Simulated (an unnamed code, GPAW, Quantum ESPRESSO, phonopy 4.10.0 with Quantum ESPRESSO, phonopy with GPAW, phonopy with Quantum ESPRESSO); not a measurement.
# Li2O (Fm-3m): phonons from several programs

Aim: the phonons of Li2O (Fm-3m) from the forces of several programs and bases.

Method: DFT PBE, scalar-relativistic, plane waves, PAW (first level), in the unnamed code.

**What experiment says.**

For Li2O, antifluorite (reference compound, spectrum in the supplementary information), “Metastable Cation-Disordered Niobium Tungsten Oxides as Li-ion Battery Anode Materials” (2023, arxiv:2306.08735) gives, by Raman spectroscopy: Raman mode (T2g) about 520 cm⁻¹ [reference compound quoted in passing for comparison; spectrum shown only in the …].

This is a report of a sequence of runs, with most program output left out.

### Step 1. Starting point

Symmetry: Fm-3m, No. 225, cubic system. The conventional cell has a = 4.610 Å, b = 4.610 Å, c = 4.610 Å, α = 90.00°, β = 90.00°, γ = 90.00°. Li has 4 O at 2.00 Å nearest. O has 8 Li at 2.00 Å nearest. Farther neighbours and most contacts between anions are not listed.

As a file:

```cif
data_structure
_symmetry_space_group_name_H-M 'Fm-3m'
_symmetry_Int_Tables_number 225
_cell_length_a 4.6100
_cell_length_b 4.6100
_cell_length_c 4.6100
_cell_angle_alpha 90.000
_cell_angle_beta 90.000
_cell_angle_gamma 90.000
_cell_volume 97.97
loop_
_atom_site_label
_atom_site_type_symbol
_atom_site_symmetry_multiplicity
_atom_site_Wyckoff_symbol
_atom_site_fract_x
_atom_site_fract_y
_atom_site_fract_z
_atom_site_occupancy
Li1 Li 8 c 0.75000 0.25000 0.75000 1
O1 O 4 a 0.00000 0.00000 0.00000 1
```

### Step 2. A probe with smearing

A cheap run with smearing and empty bands tells whether the crystal has a gap, which sets the smearing width and the k meshes later on.

input.yaml

```yaml
crystal:
  lattice:
    - [-2.305, 0.0, 2.305]
    - [0.0, 2.305, 2.305]
    - [-2.305, 2.305, 0.0]
  atoms:
    - { symbol: Li, position: [0.75, 0.75, 0.75] }
    - { symbol: Li, position: [0.25, 0.25, 0.25] }
    - { symbol: O, position: [0.0, 0.0, 0.0] }
kpoints:
  mp_grid: { grid: [6, 6, 6] }
hamiltonian:
  xc: pbe
scf:
  occupations: { method: gaussian, width: 0.1 }
output:
  forces: true
  stress: true
  eigenvalues: true
```

Started as:

```
dft run input.yaml --threads 4 --pin off --max-ram 9216MiB --backend cpu --events-out ev --progress --plain --runs-dir out
```

It took 0.28 s on 4 threads of Intel Xeon Platinum 8375C at 2.90GHz (Ice Lake), shared host; peak memory 0.32 GiB.

Numbers from this step:

| Quantity | Value |
| --- | --- |
| pressure | 0.8502 GPa |
| gap on the k-mesh | 5.004 eV |
| volume per atom | 8.164 Å³ |

A gap of 5.0 eV opens on this mesh, so the crystal is taken as an insulator; the start stands at 0.85 GPa.

### Step 3. Relaxing the cell and atoms

Harmonic phonons need atoms free of forces, and the cell at zero pressure is wanted, so the reference level first brings cell and atoms to rest.

input.yaml, the sections that differ from step 2:

```yaml
kpoints:
  mp_grid: { grid: [8, 8, 8] }
scf:
  occupations: { method: gaussian, width: 0.02 }
output:
  forces: true
  stress: true
  eigenvalues: true
  write_density: true
  write_potential: true
  elf: true
  volumetric_format: npy
relax:
  adjacent_minimum: "off"
  f_tol: 0.005
  max_steps: 80
  cell: { stress_tol: 0.05 }
# crystal, hamiltonian: as in step 2
```

It took 1.9 s on 4 threads; peak memory 0.36 GiB.

The steps of the relaxation:

```tsv
step	energy less that of the first step (eV)	largest force component (eV/Å)	pressure (GPa)	volume (Å³)
1	0.0000	0.0000	0.85	24.49
2	-0.0001	0.0000	0.56	24.57
3	0.0001	0.0000	0.01	24.73
4*	-0.0007	0.0000	0.06	24.73
5	-0.0007	0.0000	0.00	24.75
6*	-0.0007	0.0000	0.00	24.75
```

Relaxation steps marked * repeat the geometry before them on a plane-wave basis chosen anew for their cell, so energy and pressure can jump there.

The run keeps the 48 symmetry operations that it works with, so distortions that break them were not tested.

```tsv
conventional cell, symmetrised	before	after	change
a (Å)	4.610	4.626	+0.3 %
b (Å)	4.610	4.626	+0.3 %
c (Å)	4.610	4.626	+0.3 %
volume (Å³/atom)	8.16	8.25	+1.0 %
```

Final coordinates:

```cif
data_structure
_symmetry_space_group_name_H-M 'P 1'
_symmetry_Int_Tables_number 1
_cell_length_a 3.2711
_cell_length_b 3.2711
_cell_length_c 3.2711
_cell_angle_alpha 60.000
_cell_angle_beta 60.000
_cell_angle_gamma 60.000
_cell_volume 24.75
loop_
_atom_site_label
_atom_site_type_symbol
_atom_site_fract_x
_atom_site_fract_y
_atom_site_fract_z
_atom_site_occupancy
Li1 Li 0.75000 0.75000 0.75000 1
Li2 Li 0.25000 0.25000 0.25000 1
O3 O 0.00000 0.00000 0.00000 1
```

Numbers from this step:

```yaml
pressure: 0.003755 GPa
gap_on_the_k_mesh: 4.984 eV
volume_per_atom: 8.250 Å³
```

### Step 4. Tight relaxation

Linear response wants forces and stress near zero, so the relaxation is tightened. Mesh or smearing change with it, which can move the cell a little.

input.yaml

```yaml
crystal:
  lattice:
    - [-2.3130253922, 0.0, 2.3130253922]
    - [0.0, 2.3130253922, 2.3130253922]
    - [-2.3130253922, 2.3130253922, 0.0]
  atoms:
    - { symbol: Li, position: [0.75, 0.75, 0.75] }
    - { symbol: Li, position: [0.25, 0.25, 0.25] }
    - { symbol: O, position: [0.0, 0.0, 0.0] }
kpoints:
  mp_grid: { grid: [8, 8, 8] }
hamiltonian:
  xc: pbe
scf:
  occupations: { method: fixed }
output:
  forces: true
  stress: true
  eigenvalues: true
relax:
  adjacent_minimum: "off"
  f_tol: 0.001
  max_steps: 60
  cell: { stress_tol: 0.01 }
```

It took 0.64 s on 4 threads; peak memory 0.35 GiB.

Little changed from the start: no atom moved by 0.005 Å and no cell edge by 0.1 %.

Numbers from this step:

| Item | Value |
| --- | --- |
| pressure | 0.003774 GPa |

The pressure is down to 0.004 GPa, small enough for phonons.

### Step 5. Reference phonons by linear response

Linear response needs no supercell and no finite shift, so it serves as the reference. The field response is left out, so that neither side holds an LO-TO term.

input.yaml, the sections that differ from step 4:

```yaml
output:
  eigenvalues: true
phonons:
  method: dfpt
  qmesh: [2, 2, 2]
  temperatures: { t_max: 1000, t_step: 50 }
  qpath:
    path:
      - [[0.0, 0.0, 0.0], [0.0, 0.5, 0.5], [0.0, 0.625, 0.375]]
      - [[-0.375, 0.375, 0.0], [0.0, 0.0, 0.0], [0.0, 0.5, 0.0], [-0.25, 0.5, 0.25], [0.0, 0.5, 0.5]]
    npoints: 12
  dielectric: false
# crystal, kpoints, hamiltonian, scf: as in step 4
# relax: removed
```

It took 4.7 s on 4 threads; peak memory 0.5 GiB; 16 s of CPU time.

Numbers from this step:

```yaml
sum_rule_residual_before_enforcement: 7.25e-5 eV/Å²
lowest_frequency_on_the_path: 0 cm⁻¹
share_of_modes_beyond_3i_cm_minus1_on_the_dense_interpolated_mesh: 0
mean_frequency: 415.5 cm⁻¹
debye_temperature_second_moment: 810 K
logarithmic_mean_frequency: 391.3 cm⁻¹
highest_optical_zone_centre_mode_no_lo_to_term: 519.4 cm⁻¹
lowest_optical_zone_centre_mode: 422.2 cm⁻¹
lowest_mode_on_the_q_mesh_acoustic_ones_at_the_zone_centre_apart: 215.1 cm⁻¹
zero_point_energy_per_atom: 77.27 meV
heat_capacity_at_300_k: 17.94 J/(mol atoms K)
vibrational_entropy_at_300_k: 13.23 J/(mol atoms K)
```

Frequencies (cm⁻¹) at each irreducible wavevector; negative means imaginary. Frequencies by wavevector:

```tsv
q (fractions)	star	mode 1	mode 2	mode 3	mode 4	mode 5	mode 6	mode 7	mode 8	mode 9
0 0 0	1	0	0	0	422.2	422.2	422.2	519.4	519.4	519.4
0 0 -0.5	4	275	275	394.2	440.1	440.1	452.9	452.9	554.7	557.3
0 -0.5 -0.5	3	215.1	260.5	260.5	356.5	356.5	460.1	573.5	573.5	714.4
```

No LO-TO term; unit eigenvectors of the mass-weighted matrix. The modes at Γ (shares of kinetic energy by element, %):

```tsv
mode	frequency (cm⁻¹)	symmetry	Li %	O %
1	0.0	T1u	46	54
2	0.0	T1u	46	54
3	0.0	T1u	46	54
4	422.2	T1u	54	46
5	422.2	T1u	54	46
6	422.2	T1u	54	46
7	519.4	T2g	100	0
8	519.4	T2g	100	0
9	519.4	T2g	100	0
```

Displacements in mode 4 (422.2 cm⁻¹), the largest set to 1:
```
Li1 -0.58  0.23 -1.00
Li2 -0.58  0.23 -1.00
O3   0.51 -0.20  0.87
```

Displacements in mode 8 (519.4 cm⁻¹), the largest set to 1:
```
Li1  0.73 -0.01  1.00
Li2 -0.73  0.01 -1.00
O3   0.00  0.00  0.00
```

The lowest mode on the 2×2×2 mesh, acoustic ones at Γ apart, lies at 215 cm⁻¹.

### Step 6. Relaxing the cell, Quantum ESPRESSO PBE

A level has its own equilibrium cell, which is sought here; levels that aren't relaxed below take the first one's cell. Plane waves with GBRV ultrasoft potentials: the basis doesn't move with the atoms and converges with the cutoff.

This step: DFT PBE, plane waves, GBRV ultrasoft pseudopotentials (Quantum ESPRESSO 7.5).

relax.py

```python
import os
import numpy as np
from ase.io import read, write
from ase.calculators.espresso import Espresso, EspressoProfile
from ase.constraints import FixSymmetry
from ase.optimize import BFGS
from ase.filters import FrechetCellFilter

def calculator(label):
    return Espresso(profile=EspressoProfile(command='mpirun -n 4 pw.x -nk 4', pseudo_dir=os.path.abspath('pseudo')), directory=label,
                    pseudopotentials={'Li': 'Li.upf', 'O': 'O.upf'}, kpts=(8, 8, 8),
                    input_data=dict(ecutwfc=61.0, ecutrho=366.0, occupations='smearing', smearing='gaussian', degauss=0.002, conv_thr=1e-10,
                                    mixing_beta=0.7, electron_maxstep=200, tprnfor=True, tstress=True))

atoms = read('POSCAR')
atoms.set_constraint(FixSymmetry(atoms, symprec=1e-3))
atoms.calc = calculator('relax')
opt = BFGS(FrechetCellFilter(atoms), trajectory='relax.traj')
if not opt.run(fmax=0.002, steps=80):
    raise RuntimeError('relaxation not converged')
print('cell', atoms.cell.cellpar().round(4), 'volume per atom', round(atoms.get_volume() / len(atoms), 4))
```

POSCAR

```
Li O 
 1.0000000000000000
    -2.3130253922000001    0.0000000000000000    2.3130253922000001
     0.0000000000000000    2.3130253922000001    2.3130253922000001
    -2.3130253922000001    2.3130253922000001    0.0000000000000000
 Li  O  
   2   1
Direct
  0.7500000000000000  0.7500000000000000  0.7500000000000000
  0.2500000000000000  0.2500000000000000  0.2500000000000000
 -0.0000000000000000  0.0000000000000000 -0.0000000000000000
```

Started as:

```
python relax.py
```

Little changed from the start: no atom moved by 0.005 Å and no cell edge by 0.1 %.

Its volume is that of the first level within 0.05 %. The cutoff is raised for this step, since the stress converges more slowly than the forces and a low one would shrink the cell.

### Step 7. Forces on displaced supercells, Quantum ESPRESSO PBE (own cell)

Moving one atom of a 2×2×2 supercell by 0.01 Å and reading all forces gives a row of force constants; symmetry keeps the number of cells small.

forces.py

```python
import os
import numpy as np
from ase.io import read, write
from ase.calculators.espresso import Espresso, EspressoProfile
from glob import glob

def calculator(label):
    return Espresso(profile=EspressoProfile(command='mpirun -n 4 pw.x -nk 4', pseudo_dir=os.path.abspath('pseudo')), directory=label,
                    pseudopotentials={'Li': 'Li.upf', 'O': 'O.upf'}, kpts=(4, 4, 4),
                    input_data=dict(ecutwfc=45.0, ecutrho=270.0, occupations='smearing', smearing='gaussian', degauss=0.002, conv_thr=1e-10,
                                    mixing_beta=0.7, electron_maxstep=200, tprnfor=True, tstress=False))

forces = []
for name in sorted(glob('POSCAR-*')):
    atoms = read(name, format='vasp')
    atoms.calc = calculator(name.replace('POSCAR', 'disp'))
    forces.append(atoms.get_forces())
    print(name, 'energy', round(atoms.get_potential_energy(), 6), 'eV  largest force', round(float(abs(forces[-1]).max()), 5), 'eV/A', flush=True)
np.save('forces.npy', np.array(forces))
```

POSCAR

```
Li O 
 1.0000000000000000
    -2.3130253999999995    0.0000000000000000    2.3130253999999995
     0.0000000000000000    2.3130253999999995    2.3130253999999995
    -2.3130253999999995    2.3130253999999995    0.0000000000000000
 Li  O  
   2   1
Direct
  0.7500000000000000  0.7500000000000000  0.7500000000000000
  0.2500000000000000  0.2500000000000000  0.2500000000000000
 -0.0000000000000000  0.0000000000000000 -0.0000000000000000
```

displace.py

```python
import phonopy
from phonopy.interface.calculator import read_crystal_structure, write_supercells_with_displacements

cell, info = read_crystal_structure('POSCAR', interface_mode='vasp')
ph = phonopy.Phonopy(cell, supercell_matrix=[2, 2, 2], primitive_matrix='P')
ph.generate_displacements(distance=0.01)
write_supercells_with_displacements('vasp', ph.supercell, ph.supercells_with_displacements)
ph.save('phonopy_disp.yaml')
print(len(ph.supercells_with_displacements), 'displaced supercells of', len(ph.supercell), 'atoms')
```

Started as:

```
python displace.py
python forces.py
```

The largest force components lie between 0.039 and 0.058 eV/Å. The forces are taken at 45 Ry, well under the cutoff of the relaxation, so they carry a larger basis error.

### Step 8. Force constants by phonopy, Quantum ESPRESSO PBE (own cell)

Forces over shifts give the constants, symmetry fills in the rest, and the drift of the forces is removed so that the acoustic modes vanish at Γ. Only wavevectors that fit the supercell are exact.

phonons.py

```python
import numpy as np
import phonopy

ph = phonopy.load('phonopy_disp.yaml', produce_fc=False, is_nac=False)
f = np.load('forces.npy')
ph.forces = f - f.mean(axis=1, keepdims=True)
ph.produce_force_constants()
ph.symmetrize_force_constants()
ph.run_mesh([2, 2, 2], is_gamma_center=True)
for q, w, x in zip(ph.mesh.qpoints, ph.mesh.weights, ph.mesh.frequencies):
    print('q', np.round(q, 4), 'weight', w, 'THz', np.round(x, 3))
ph.run_mesh([15, 15, 15], is_gamma_center=True)
ph.run_thermal_properties(temperatures=[100, 300], cutoff_frequency=0.05)
for t, F, S, C in zip(*ph.thermal_properties.thermal_properties):
    print(f'T {t:.0f} K  F {F:.3f} kJ/mol  S {S:.3f} J/K/mol  Cv {C:.3f} J/K/mol')
```

Started as:

```
python phonons.py
```

Numbers from this step:

```yaml
mean_frequency: 416.5 cm⁻¹
debye_temperature_second_moment: 812 K
logarithmic_mean_frequency: 392.3 cm⁻¹
highest_optical_zone_centre_mode_no_lo_to_term: 520.4 cm⁻¹
lowest_optical_zone_centre_mode: 424.4 cm⁻¹
lowest_mode_on_the_q_mesh_acoustic_ones_at_the_zone_centre_apart: 216.9 cm⁻¹
zero_point_energy_per_atom: 77.47 meV
heat_capacity_at_300_k: 17.91 J/(mol atoms K)
vibrational_entropy_at_300_k: 13.18 J/(mol atoms K)
```

No LO-TO term; unit eigenvectors of the mass-weighted matrix. Modes at Γ, with each element's share of the kinetic energy:

```tsv
mode	frequency (cm⁻¹)	symmetry	Li %	O %
1	0.0	T1u	46	54
2	0.0	T1u	46	54
3	0.0	T1u	46	54
4	424.5	T1u	54	46
5	424.5	T1u	54	46
6	424.5	T1u	54	46
7	520.4	T2g	100	0
8	520.4	T2g	100	0
9	520.4	T2g	100	0
```

Frequencies (cm⁻¹) at each irreducible wavevector; negative means imaginary. Frequencies by wavevector:

```tsv
q (fractions)	star	mode 1	mode 2	mode 3	mode 4	mode 5	mode 6	mode 7	mode 8	mode 9
0 0 0	1	0	0	0	424.4	424.4	424.4	520.4	520.4	520.4
-0.5 0 0	4	275.4	275.4	395.4	441.1	441.1	454.6	454.6	555.3	558.3
-0.5 -0.5 0	3	216.9	262	262	357.4	357.4	461	574.4	574.4	715.2
```

Phonopy, no LO-TO term. Phonon branches along the path, in cm⁻¹:

```tsv
point	branch 1	branch 2	branch 3	branch 4	branch 5	branch 6	branch 7	branch 8	branch 9
Γ	0	0	0	424	424	424	520	520	520
halfway	156	156	350	400	406	406	550	550	576
X	217	262	262	357	357	461	574	574	715
halfway	219	272	288	353	370	454	568	576	706
U	225	300	340	346	396	438	550	576	680
jump to K	225	300	340	346	396	438	550	576	680
halfway	163	237	336	412	441	460	494	524	568
Γ	0	0	0	424	424	424	520	520	520
halfway	185	185	278	431	431	494	494	497	538
L	275	275	395	441	441	455	455	555	558
halfway	272	299	326	382	425	466	482	598	615
W	219	264	358	412	412	449	449	641	658
halfway	218	263	327	358	375	448	541	597	697
X	217	262	262	357	357	461	574	574	715
```

The phonon density of states has structure finer than the step of the table below, so its rows give means over 25 cm⁻¹, whole bins alone (the curve runs from -10 to 745 cm⁻¹). Peaks (cm⁻¹: height): Li 227.5: 0.0167, 265.5: 0.0131, 417.5: 0.0190, 569.5: 0.0233; O 279.7: 0.00899, 389.0: 0.0211, 441.2: 0.0170.

Phonopy on the run's constants, 21x21x21 mesh, Gaussian sigma 5.4 cm-1. The phonon density of states by wavenumber; means over each step; values in 1/cm⁻¹/cell:

```tsv
wavenumber (cm⁻¹)	Li	O
25	4.1e-5	4.8e-5
50	1.5e-4	1.7e-4
75	3.3e-4	3.7e-4
100	6.4e-4	6.9e-4
125	0.00103	0.00107
150	0.00162	0.00159
175	0.00247	0.00222
200	0.00422	0.00316
225	0.0136	0.00431
250	0.0104	0.00538
275	0.0119	0.00784
300	0.00837	0.00694
325	0.00616	0.00641
350	0.00722	0.00972
375	0.00883	0.0141
400	0.0138	0.0191
425	0.0157	0.0163
450	0.0129	0.0121
475	0.0142	0.00292
500	0.0144	0.00122
525	0.0157	9.7e-4
550	0.0189	0.00159
575	0.0214	0.00110
600	0.0131	3.8e-4
625	0.00892	1.8e-4
650	0.00667	8.8e-5
675	0.00472	3.6e-5
700	0.00244	8.2e-6
725	1.9e-4	0
```

Harmonic thermodynamic functions per atom, summed by phonopy over a mesh off the zone centre; melting is ignored. Thermodynamic functions:

```tsv
T (K)	F_vib (meV/atom)	S (J/mol-atom/K)	C_V (J/mol-atom/K)
0	77.47	0	0
50	77.45	0.151	0.512
100	77.12	1.374	3.88
200	73.03	6.916	12.74
300	62.58	13.18	17.91
400	45.97	18.73	20.54
500	24.03	23.48	21.97
600	-2.48	27.57	22.82
700	-32.94	31.13	23.35
800	-66.86	34.27	23.71
900	-103.9	37.08	23.96
1000	-143.6	39.62	24.14
```

The highest mode goes from 714.4 cm⁻¹ in the first level to 715.2 cm⁻¹ in its own cell, of the same volume.

### Step 9. The two compared: unnamed-code PBE and Quantum ESPRESSO PBE GBRV ultrasoft 45 (own cell)

Modes are matched by rank at each shared wavevector, so modes of unlike symmetry can be paired where their order differs.

Worked out from the results:

| Property | Result |
| --- | --- |
| root-mean-square difference | 1.3 cm⁻¹ |
| largest difference | 2.25 cm⁻¹ |
| root-mean-square difference on the path | 1.2 cm⁻¹ |
| largest difference on the path | 2.3 cm⁻¹ |

The 12 of 24 modes that differ most. Frequencies side by side:

```tsv
q (reciprocal lattice)	mode	unnamed-code PBE (cm⁻¹)	Quantum ESPRESSO PBE GBRV ultrasoft 45 (own cell) (cm⁻¹)
0 0 0	4	422.2	424.4
0 0 0	5	422.2	424.4
0 0 0	6	422.2	424.4
0 0 -0.5	3	394.2	395.4
0 0 -0.5	4	440.1	441.1
0 0 -0.5	5	440.1	441.1
0 0 -0.5	6	452.9	454.6
0 0 -0.5	7	452.9	454.6
0 0 -0.5	9	557.3	558.3
0 -0.5 -0.5	1	215.1	216.9
0 -0.5 -0.5	2	260.5	262
0 -0.5 -0.5	3	260.5	262
```

Lines: unnamed-code PBE. The phonon branches at the labelled points (cm⁻¹):

```tsv
point	branch 1	branch 2	branch 3	branch 4	branch 5	branch 6	branch 7	branch 8	branch 9
Γ	0	0	0	422	422	422	519	519	519
halfway	156	156	349	399	404	404	549	549	574
X	215	260	260	356	356	460	574	574	714
halfway	217	270	287	352	369	454	567	575	705
U	223	299	339	345	395	437	549	576	680
K	223	299	339	345	395	437	549	576	680
halfway	162	236	335	410	440	458	493	523	567
Γ	0	0	0	422	422	422	519	519	519
halfway	185	185	278	429	429	493	493	495	537
L	275	275	394	440	440	453	453	555	557
halfway	270	298	325	381	423	465	481	597	614
W	218	263	357	411	411	448	448	640	657
halfway	216	262	326	357	374	447	540	596	696
X	215	260	260	356	356	460	574	574	714
```

The same for Quantum ESPRESSO PBE GBRV ultrasoft 45 (own cell):

```tsv
point	branch 1	branch 2	branch 3	branch 4	branch 5	branch 6	branch 7	branch 8	branch 9
Γ	0	0	0	424	424	424	520	520	520
X	217	262	262	357	357	461	574	574	715
U	225	300	340	346	396	438	550	576	680
K	225	300	340	346	396	438	550	576	680
Γ	0	0	0	424	424	424	520	520	520
L	275	275	395	441	441	455	455	555	558
W	219	264	358	412	412	449	449	641	658
X	217	262	262	357	357	461	574	574	715
```

Differences on the mesh leave out the acoustic modes at Γ and count each listed wavevector once.

The largest difference on the solved modes is 2.2 cm⁻¹, 0.31 % of the first level's highest frequency.

[end of part 1 of 2]

[Host names and launcher messages were left out of these logs when they were recorded.]

[Logs are printed without paths, hosts, clocks, repeated set-up lines and the standing remarks that a program may print on its own settings, such as how far it seeks lower states.]

[Hosts, paths, dates, database ids (printed as entryN), source tags and the programs' standing remarks are cut or masked in the printed files.]
